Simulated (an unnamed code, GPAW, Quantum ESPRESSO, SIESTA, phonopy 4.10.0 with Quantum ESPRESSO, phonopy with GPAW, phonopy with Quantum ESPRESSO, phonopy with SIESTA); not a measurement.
# CaS (Oldhamite): frozen phonons in the unit cell

Aim: the zone-centre modes of CaS (Oldhamite) from the forces on displaced atoms, in more than one program.

Method: DFT LDA, scalar-relativistic, plane waves, JTH PAW pseudopotentials (first level), in Quantum ESPRESSO 7.5.

The database entry behind the starting cell differs from later determinations by our own check (0.1 to 0.3 % short, probably kX units), so it need not match the best structure at ambient conditions.

## Step 1: The structure

It takes space group Fm-3m (No. 225, cubic). The conventional cell has a = 5.686 Å, b = 5.686 Å, c = 5.686 Å, α = 90.00°, β = 90.00°, γ = 90.00°. Ca has 6 S at 2.84 Å nearest. Nearest to S lie 6 Ca at 2.84 Å. Farther neighbours and most contacts between anions are not listed.

## Step 2: A first look

A cheap run with smearing and empty bands tells whether the crystal has a gap, which sets the smearing width and the k meshes later on.

This step: DFT LDA, scalar-relativistic, plane waves, PAW; PAW set soft_1 (unnamed code).

input.yaml

```yaml
crystal:
  lattice:
    - [0.0, 2.843, 2.843]
    - [2.843, 0.0, 2.843]
    - [2.843, 2.843, 0.0]
  atoms:
    - { symbol: Ca, position: [0.0, 0.0, 0.0] }
    - { symbol: S, position: [0.5, 0.5, 0.5] }
kpoints:
  mp_grid: { grid: [6, 6, 6] }
hamiltonian:
  xc: lda
  pseudopotentials: { kind: paw, paw: { folder: soft_1 }, xc_functional: pbe }
scf:
  occupations: { method: gaussian, width: 0.1 }
output:
  forces: true
  stress: true
  eigenvalues: true
```

Run with:

```console
dft run input.yaml --threads 4 --pin off --max-ram 9216MiB --backend cpu --events-out ev --progress --plain --runs-dir out
```

Numbers of over 12 decimals in the logs are rounded to 6 here.

The log of the run:

```text
Engine: dft, aarch64-unknown-linux-gnu
Pseudopotentials: kind: paw
Pseudopotential: Ca, paw, valence charge 10, recommended cutoff 420 eV (normal), soft_1/Ca.paw
Pseudopotential: S, paw, valence charge 6, recommended cutoff 420 eV (normal), soft_1/S.paw
Functional definition: SPW92
  exchange = slater_x
  correlation = pw_c
Crystal: 2 atoms, lattice volume = 45.958 Å³
Basis set: ecut = 420 eV, 893 PW (Γ)
Bands: 12, of which v1, the nominal top of the filled ones, is band 8 counted from 1 (7 counted from 0)
Symmetry: 48 space group operations
Space group: Fm-3m (ITA 225), of the structure as read, at distance tolerance 3.6e-5 Å
k-points: 16 of 216
Non-local potential: Ca, projectors of the file, l = 0: 3, l = 1: 2, l = 2: 2
Non-local potential: S, projectors of the file, l = 0: 2, l = 1: 2, l = 2: 1
PAW form: soft (Blöchl's): semilocal exchange-correlation on the pseudo side does not see the compensation charge
[...]
E_ewald      = -955.134092
  E_core_change = 0.436364  (= ΣΔE_core)
  E_smearing   = -0.000000  (= −TS)
  E_closure    = 0.000000  (closes the sum)
  Σ components = -2646.665095   (vs F -2646.665095, Δ=0.00e0)
--- Forces (eV/Å), atoms counted from 1 ---
  atom   1  Ca    -0.00000000     0.00000000    -0.00000000
  atom   2  S      0.00000000    -0.00000000     0.00000000
  max |Σ_I F_I| component: 3.65e-30 eV/Å
--- Stress (GPa, compression-positive) ---
       -3.851671      -0.000000      -0.000000
       -0.000000      -3.851671       0.000000
       -0.000000      -0.000000      -3.851671
  P = ⅓ Tr σ = -3.8517 GPa (-38.517 kbar)
--- Band table (eV; the first three rows and the last of 16) ---
  k-point 0: bands = [... 4 lower, -5.5161, 5.8038, 5.8038, 5.8038, 9.7054, 9.7675, 9.7675, 9.7675]
  k-point 1: bands = [... 4 lower, -5.3237, 4.7124, 5.4189, 5.4189, 9.7702, 10.1627, 10.1627, 10.9813]
  k-point 2: bands = [... 4 lower, -4.9054, 3.2294, 4.8397, 4.8397, 10.1384, 11.1034, 11.1034, 12.3026]
  k-point 15: bands = [... 4 lower, -4.7831, 3.6903, 4.3537, 4.3756, 9.2877, 11.5364, 11.5431, 12.1925]
[key lines of the parts left out:]
SCF converged after 7 iterations
Free energy (F): -2646.665095 eV
Fermi energy:    6.872939 eV
```

Wall time 0.32 s (4 threads of Arm Neoverse V2, shared host); peak memory 0.25 GiB.

Numbers from this step:

| Property | Result |
| --- | --- |
| pressure | -3.852 GPa |
| gap on the k-mesh | 2.138 eV |
| volume per atom | 22.98 Å³ |

A gap of 2.1 eV opens on this mesh, so the crystal is taken as an insulator; the start stands at -3.9 GPa.

## Step 3: The level's own cell, Quantum ESPRESSO LDA

A level has its own equilibrium cell, which is sought here; levels that aren't relaxed below take the first one's cell. Plane waves with JTH PAW potentials: the basis doesn't move with the atoms and converges with the cutoff.

This step: DFT LDA, scalar-relativistic, plane waves, JTH PAW pseudopotentials (Quantum ESPRESSO 7.5).

relax.py

```python
import os
import numpy as np
from ase.io import read, write
from ase.calculators.espresso import Espresso, EspressoProfile
from ase.constraints import FixSymmetry
from ase.optimize import BFGS
from ase.filters import FrechetCellFilter

def calculator(label):
    return Espresso(profile=EspressoProfile(command='mpirun -n 4 pw.x -nk 4', pseudo_dir=os.path.abspath('pseudo')), directory=label,
                    pseudopotentials={'Ca': 'Ca.upf', 'S': 'S.upf'}, kpts=(8, 8, 8),
                    input_data=dict(ecutwfc=54.0, ecutrho=270.0, occupations='smearing', smearing='gaussian', degauss=0.002, conv_thr=1e-10,
                                    mixing_beta=0.7, electron_maxstep=200, tprnfor=True, tstress=True))

atoms = read('POSCAR')
atoms.set_constraint(FixSymmetry(atoms, symprec=1e-3))
atoms.calc = calculator('relax')
opt = BFGS(FrechetCellFilter(atoms), trajectory='relax.traj')
if not opt.run(fmax=0.002, steps=80):
    raise RuntimeError('relaxation not converged')
print('cell', atoms.cell.cellpar().round(4), 'volume per atom', round(atoms.get_volume() / len(atoms), 4))
```

POSCAR

```
Ca S 
 1.0000000000000000
     0.0000000000000000    2.8430000000000000    2.8430000000000000
     2.8430000000000000    0.0000000000000000    2.8430000000000000
     2.8430000000000000    2.8430000000000000    0.0000000000000000
 Ca  S  
   1   1
Direct
  0.0000000000000000  0.0000000000000000 -0.0000000000000000
  0.5000000000000000  0.5000000000000000  0.5000000000000000
```

Run with:

```console
python relax.py
```

The log of the run:

```text
[clock times left out]
Step          Energy          fmax
BFGS:    0    -2644.106053        0.556890
BFGS:    1    -2644.118067        0.461576
BFGS:    2    -2644.142541        0.036875
BFGS:    3    -2644.142747        0.002134
BFGS:    4    -2644.142737        0.000040
cell [ 3.9335  3.9335  3.9335 60.     60.     60.    ] volume per atom 21.5182
```

The steps of the relaxation:

```csv
step,energy less that of the first step (eV),volume (Å³)
1,0.0000,45.96
2,-0.0120,45.41
3,-0.0365,42.86
4,-0.0367,43.05
5,-0.0367,43.04
```

```csv
"conventional cell, symmetrised",before,after,change
a (Å),5.686,5.563,-2.2 %
b (Å),5.686,5.563,-2.2 %
c (Å),5.686,5.563,-2.2 %
volume (Å³/atom),22.98,21.52,-6.4 %
```

Final coordinates:

```xyz
2
Lattice="0.0000 2.7814 2.7814 2.7814 0.0000 2.7814 2.7814 2.7814 0.0000" Properties=species:S:1:pos:R:3 pbc="T T T"
Ca    0.0000    0.0000    0.0000
S     2.7814    2.7814    2.7814
```

Numbers from this step:

* volume per atom: 21.52 Å³

The cutoff is raised for this step, since the stress converges more slowly than the forces and a low one would shrink the cell.

## Step 4: Displaced cells, Quantum ESPRESSO LDA (own cell)

At the zone centre all cells move alike, so single atoms of the unit cell are moved, by 0.02 Å along the few directions that symmetry leaves unlike.

forces.py

```python
import os
import numpy as np
from ase.io import read, write
from ase.calculators.espresso import Espresso, EspressoProfile
from glob import glob

def calculator(label):
    return Espresso(profile=EspressoProfile(command='mpirun -n 4 pw.x -nk 4', pseudo_dir=os.path.abspath('pseudo')), directory=label,
                    pseudopotentials={'Ca': 'Ca.upf', 'S': 'S.upf'}, kpts=(8, 8, 8),
                    input_data=dict(ecutwfc=40.0, ecutrho=200.0, occupations='smearing', smearing='gaussian', degauss=0.002, conv_thr=1e-10,
                                    mixing_beta=0.7, electron_maxstep=200, tprnfor=True, tstress=False))

forces = []
for name in sorted(glob('POSCAR-*')):
    atoms = read(name, format='vasp')
    atoms.calc = calculator(name.replace('POSCAR', 'disp'))
    forces.append(atoms.get_forces())
    print(name, 'energy', round(atoms.get_potential_energy(), 6), 'eV  largest force', round(float(abs(forces[-1]).max()), 5), 'eV/A', flush=True)
np.save('forces.npy', np.array(forces))
```

POSCAR

```
Ca S 
 1.0000000000000000
     0.0000000000000000    2.7814325000000015    2.7814325000000011
     2.7814325000000006    0.0000000000000000    2.7814325000000011
     2.7814325000000006    2.7814325000000020    0.0000000000000000
 Ca  S  
   1   1
Direct
  0.0000000000000000  0.0000000000000000  0.0000000000000000
  0.5000000000000001  0.4999999999999998  0.5000000000000000
```

displace.py

```python
import phonopy
from phonopy.interface.calculator import read_crystal_structure, write_supercells_with_displacements

cell, info = read_crystal_structure('POSCAR', interface_mode='vasp')
ph = phonopy.Phonopy(cell, supercell_matrix=[1, 1, 1], primitive_matrix='P')
ph.generate_displacements(distance=0.02)
write_supercells_with_displacements('vasp', ph.supercell, ph.supercells_with_displacements)
ph.save('phonopy_disp.yaml')
print(len(ph.supercells_with_displacements), 'displaced supercells of', len(ph.supercell), 'atoms')
```

Run with:

```console
python displace.py
python forces.py
```

The log of the run:

```text
POSCAR-001 energy -2644.138193 eV  largest force 0.0547 eV/A
POSCAR-002 energy -2644.138193 eV  largest force 0.0547 eV/A
```

The largest force component is 0.055 eV/Å. The forces are taken at 40 Ry, well under the cutoff of the relaxation, so they carry a larger basis error.

## Step 5: From forces to phonons, Quantum ESPRESSO LDA (own cell)

Forces over shifts give the constants, symmetry fills in the rest, and the drift of the forces is removed so that the acoustic modes vanish at Γ.

phonons.py

```python
import numpy as np
import phonopy

ph = phonopy.load('phonopy_disp.yaml', produce_fc=False, is_nac=False)
f = np.load('forces.npy')
ph.forces = f - f.mean(axis=1, keepdims=True)
ph.produce_force_constants()
ph.symmetrize_force_constants()
ph.run_qpoints([[0, 0, 0]])
print('THz', np.round(ph.qpoints.frequencies[0], 3))
ph.set_irreps([0, 0, 0], degeneracy_tolerance=0.05)
ph.show_irreps()
```

Run with:

```console
python phonons.py
```

The log of the run:

```text
THz [0.    0.    0.    7.285 7.285 7.285]

-------------------------------
  Irreducible representations
-------------------------------
q-point: [0. 0. 0.]
Point group: m-3m
Point group at q-point: m-3m

Original rotation matrices:

     1         2         3         4         5         6
 --------  --------  --------  --------  --------  --------
  1  0  0  -1  0  0   1  1  1  -1 -1 -1   0  1  0   0 -1  0
  0  1  0   0 -1  0   0  0 -1   0  0  1   1  0  0  -1  0  0
  0  0  1   0  0 -1  -1  0  0   1  0  0  -1 -1 -1   1  1  1

     7         8         9        10        11        12
 --------  --------  --------  --------  --------  --------
  0  0 -1   0  0  1  -1 -1 -1   1  1  1   0 -1  0   0  1  0
  1  1  1  -1 -1 -1   0  0  1   0  0 -1  -1  0  0   1  0  0
  0 -1  0   0  1  0   0  1  0   0 -1  0   0  0 -1   0  0  1

    13        14        15        16        17        18
 --------  --------  --------  --------  --------  --------
  0  0  1   0  0 -1  -1  0  0   1  0  0   0  0  1   0  0 -1
 -1 -1 -1   1  1  1   0 -1  0   0  1  0   1  0  0  -1  0  0
  1  0  0  -1  0  0   1  1  1  -1 -1 -1   0  1  0   0 -1  0

    19        20        21        22        23        24
 --------  --------  --------  --------  --------  --------
 -1  0  0   1  0  0  -1 -1 -1   1  1  1   0 -1  0   0  1  0
  1  1  1  -1 -1 -1   0  1  0   0 -1  0   0  0 -1   0  0  1
  0  0 -1   0  0  1   1  0  0  -1  0  0   1  1  1  -1 -1 -1

    25        26        27        28        29        30
 --------  --------  --------  --------  --------  --------
  0  1  0   0 -1  0   0  0 -1   0  0  1   1  0  0  -1  0  0
 -1 -1 -1   1  1  1   0 -1  0   0  1  0   0  0  1   0  0 -1
  0  0  1   0  0 -1  -1  0  0   1  0  0  -1 -1 -1   1  1  1

    31        32        33        34        35        36
 --------  --------  --------  --------  --------  --------
  1  1  1  -1 -1 -1   0  1  0   0 -1  0   0  0 -1   0  0  1
[...]
37        38        39        40        41        42
 --------  --------  --------  --------  --------  --------
[...]
43        44        45        46        47        48
 --------  --------  --------  --------  --------  --------
[...]
Transformation matrix:

 0.000  0.500  0.500
 0.500  0.000  0.500
 0.500  0.500  0.000

Rotation matrices after transformation matrix:

     E         i        C4        S4       C4^2       sgh
 --------  --------  --------  --------  --------  --------
[...]
C4        S4       C4^2       sgh       C2        sgd
 --------  --------  --------  --------  --------  --------
[...]
C4^2       sgh       C2        sgd       C3        S6
 --------  --------  --------  --------  --------  --------
[...]
C2        sgd       C3        S6        C4        S4
 --------  --------  --------  --------  --------  --------
[...]
C3        S6        C2        sgd       C3        S6
 --------  --------  --------  --------  --------  --------
[...]
C4        S4        C3        S6        C4        S4
 --------  --------  --------  --------  --------  --------
[...]
0  1  0   0 -1  0   0  0  1   0  0 -1   0  0  1   0  0 -1
  1  0  0  -1  0  0   1  0  0  -1  0  0   0 -1  0   0  1  0

    C3        S6        C2        sgd       C3        S6
 --------  --------  --------  --------  --------  --------
  0 -1  0   0  1  0  -1  0  0   1  0  0   0 -1  0   0  1  0
  0  0  1   0  0 -1   0  0  1   0  0 -1   0  0 -1   0  0  1
 -1  0  0   1  0  0   0  1  0   0 -1  0   1  0  0  -1  0  0

    C2        sgd       C3        S6        C4        S4
 --------  --------  --------  --------  --------  --------
 -1  0  0   1  0  0   0  1  0   0 -1  0   1  0  0  -1  0  0
  0  0 -1   0  0  1   0  0 -1   0  0  1   0  0 -1   0  0  1
  0 -1  0   0  1  0  -1  0  0   1  0  0   0  1  0   0 -1  0

Character table:

  1 (   0.000): T1u
    ( 3,   0.0) ( 3, 180.0) ( 1,   0.0) ( 1, 180.0) ( 1, 180.0) ( 1,   0.0)
    ( 1,   0.0) ( 1, 180.0) ( 1, 180.0) ( 1,   0.0) ( 1, 180.0) ( 1,   0.0)
    ( 1, 180.0) ( 1,   0.0) ( 1, 180.0) ( 1,   0.0) ( 0,   0.0) ( 0,   0.0)
    ( 1, 180.0) ( 1,   0.0) ( 0,   0.0) ( 0,   0.0) ( 1,   0.0) ( 1, 180.0)
    ( 0,   0.0) ( 0,   0.0) ( 1, 180.0) ( 1,   0.0) ( 0,   0.0) ( 0,   0.0)
    ( 1,   0.0) ( 1, 180.0) ( 0,   0.0) ( 0,   0.0) ( 1,   0.0) ( 1, 180.0)
    ( 0,   0.0) ( 0,   0.0) ( 1, 180.0) ( 1,   0.0) ( 0,   0.0) ( 0,   0.0)
    ( 1, 180.0) ( 1,   0.0) ( 0,   0.0) ( 0,   0.0) ( 1,   0.0) ( 1, 180.0)

  4 (   7.285): T1u
    ( 3,   0.0) ( 3, 180.0) ( 1,   0.0) ( 1, 180.0) ( 1, 180.0) ( 1,   0.0)
    ( 1,   0.0) ( 1, 180.0) ( 1, 180.0) ( 1,   0.0) ( 1, 180.0) ( 1,   0.0)
    ( 1, 180.0) ( 1,   0.0) ( 1, 180.0) ( 1,   0.0) ( 0,   0.0) ( 0,   0.0)
    ( 1, 180.0) ( 1,   0.0) ( 0,   0.0) ( 0,   0.0) ( 1,   0.0) ( 1, 180.0)
    ( 0,   0.0) ( 0,   0.0) ( 1, 180.0) ( 1,   0.0) ( 0,   0.0) ( 0,   0.0)
    ( 1,   0.0) ( 1, 180.0) ( 0,   0.0) ( 0,   0.0) ( 1,   0.0) ( 1, 180.0)
    ( 0,   0.0) ( 0,   0.0) ( 1, 180.0) ( 1,   0.0) ( 0,   0.0) ( 0,   0.0)
    ( 1, 180.0) ( 1,   0.0) ( 0,   0.0) ( 0,   0.0) ( 1,   0.0) ( 1, 180.0)
```

Numbers from this step:

```
highest optical zone-centre mode (no LO-TO term) : 243.0 cm⁻¹
lowest optical zone-centre mode                  : 243.0 cm⁻¹
```

No LO-TO term; unit eigenvectors of the mass-weighted matrix. The modes at Γ (shares of kinetic energy by element, %):

```csv
mode,frequency (cm⁻¹),symmetry,Ca %,S %
1,0.0,T1u,56,44
2,0.0,T1u,56,44
3,0.0,T1u,56,44
4,243.0,T1u,44,56
5,243.0,T1u,44,56
6,243.0,T1u,44,56
```

Displacements in mode 4 (243.0 cm⁻¹), the largest set to 1:
```
Ca1  0.00  0.00 -0.80
S2   0.00  0.00  1.00
```

The lowest optical mode at Γ lies at 243 cm⁻¹.

## Step 6: The level's own cell, GPAW LDA

A level has its own equilibrium cell, which is sought here; levels that aren't relaxed below take the first one's cell. Plane waves don't move with the atoms and converge with the cutoff; the PAW setups add fixed atomic parts.

This step: DFT LDA, scalar-relativistic, plane waves, GPAW PAW setups (GPAW 26.7.0).

relax.py

```python
import os
import numpy as np
from ase.io import read, write
from gpaw import GPAW, PW, FermiDirac
from ase.constraints import FixSymmetry
from ase.optimize import BFGS
from ase.filters import FrechetCellFilter

def calculator(label):
    return GPAW(mode=PW(650), xc='LDA', kpts={'size': (8, 8, 8), 'gamma': True}, occupations=FermiDirac(0.01),
                convergence={'forces': 1e-4, 'density': 1e-7}, maxiter=200, txt=label + '.txt')

atoms = read('POSCAR')
atoms.set_constraint(FixSymmetry(atoms, symprec=1e-3))
atoms.calc = calculator('relax')
opt = BFGS(FrechetCellFilter(atoms), trajectory='relax.traj')
if not opt.run(fmax=0.002, steps=80):
    raise RuntimeError('relaxation not converged')
print('cell', atoms.cell.cellpar().round(4), 'volume per atom', round(atoms.get_volume() / len(atoms), 4))
```

POSCAR is that of step 4.

Run with:

```console
mpirun -n 4 gpaw python relax.py
```

The log of the run:

```text
[clock times left out]
Step          Energy          fmax
BFGS:    0      -11.542348        0.058721
BFGS:    1      -11.542507        0.047068
BFGS:    2      -11.542839        0.000329
cell [ 3.9419  3.9419  3.9419 60.     60.     60.    ] volume per atom 21.6551
cell [ 3.9419  3.9419  3.9419 60.     60.     60.    ] volume per atom 21.6551
cell [ 3.9419  3.9419  3.9419 60.     60.     60.    ] volume per atom 21.6551
cell [ 3.9419  3.9419  3.9419 60.     60.     60.    ] volume per atom 21.6551
```

The steps of the relaxation:

```csv
step,energy less that of the first step (eV),volume (Å³)
1,0.0000,43.04
2,-0.0002,43.09
3,-0.0005,43.31
```

```csv
"conventional cell, symmetrised",before,after,change
a (Å),5.563,5.575,+0.2 %
b (Å),5.563,5.575,+0.2 %
c (Å),5.563,5.575,+0.2 %
volume (Å³/atom),21.52,21.66,+0.6 %
```

Final coordinates:

```
CELL_PARAMETERS angstrom
0.00000 2.78732 2.78732
2.78732 0.00000 2.78732
2.78732 2.78732 0.00000
ATOMIC_POSITIONS crystal
Ca 0.00000 0.00000 0.00000
S 0.50000 0.50000 0.50000
```

Numbers from this step:

- volume per atom: 21.66 Å³

Its volume is 0.6 % above that of the first level. The cutoff is raised for this step, since the stress converges more slowly than the forces and a low one would shrink the cell.

## Step 7: Forces on displaced atoms, GPAW LDA (own cell)

forces.py

```python
import os
import numpy as np
from ase.io import read, write
from gpaw import GPAW, PW, FermiDirac
from glob import glob
from ase.parallel import parprint, world

def calculator(label):
    return GPAW(mode=PW(600), xc='LDA', kpts={'size': (8, 8, 8), 'gamma': True}, occupations=FermiDirac(0.01),
                convergence={'forces': 1e-4, 'density': 1e-7}, maxiter=200, txt=label + '.txt')

forces = []
for name in sorted(glob('POSCAR-*')):
    atoms = read(name, format='vasp')
    atoms.calc = calculator(name.replace('POSCAR', 'disp'))
    forces.append(atoms.get_forces())
    parprint(name, 'energy', round(atoms.get_potential_energy(), 6), 'eV  largest force', round(float(abs(forces[-1]).max()), 5), 'eV/A', flush=True)
if world.rank == 0:
    np.save('forces.npy', np.array(forces))
```

POSCAR

```
Ca S 
 1.0000000000000000
     0.0000000000000000    2.7873175000000008    2.7873175000000003
     2.7873175000000003    0.0000000000000000    2.7873175000000003
     2.7873175000000003    2.7873175000000008    0.0000000000000000
 Ca  S  
   1   1
Direct
  0.0000000000000000  0.0000000000000000 -0.0000000000000000
  0.5000000000000000  0.5000000000000000  0.5000000000000000
```

displace.py is that of step 4.

Run with:

```console
python displace.py
mpirun -n 4 gpaw python forces.py
```

The log of the run:

```text
POSCAR-001 energy -11.539682 eV  largest force 0.05475 eV/A
POSCAR-002 energy -11.539682 eV  largest force 0.05475 eV/A
```

Numbers from this step:

- net force left over, by displaced cell: 0, 0 eV/Å

The largest force component is 0.055 eV/Å.

(Part 1 of 2 ends here.)

[Host names and launcher messages were left out of these logs when they were recorded.]

[Logs are printed without paths, hosts, clocks, repeated set-up lines and the standing remarks that a program may print on its own settings, such as how far it seeks lower states.]

[Hosts, paths, dates, database ids (printed as entryN), source tags and the programs' standing remarks are cut or masked in the printed files.]
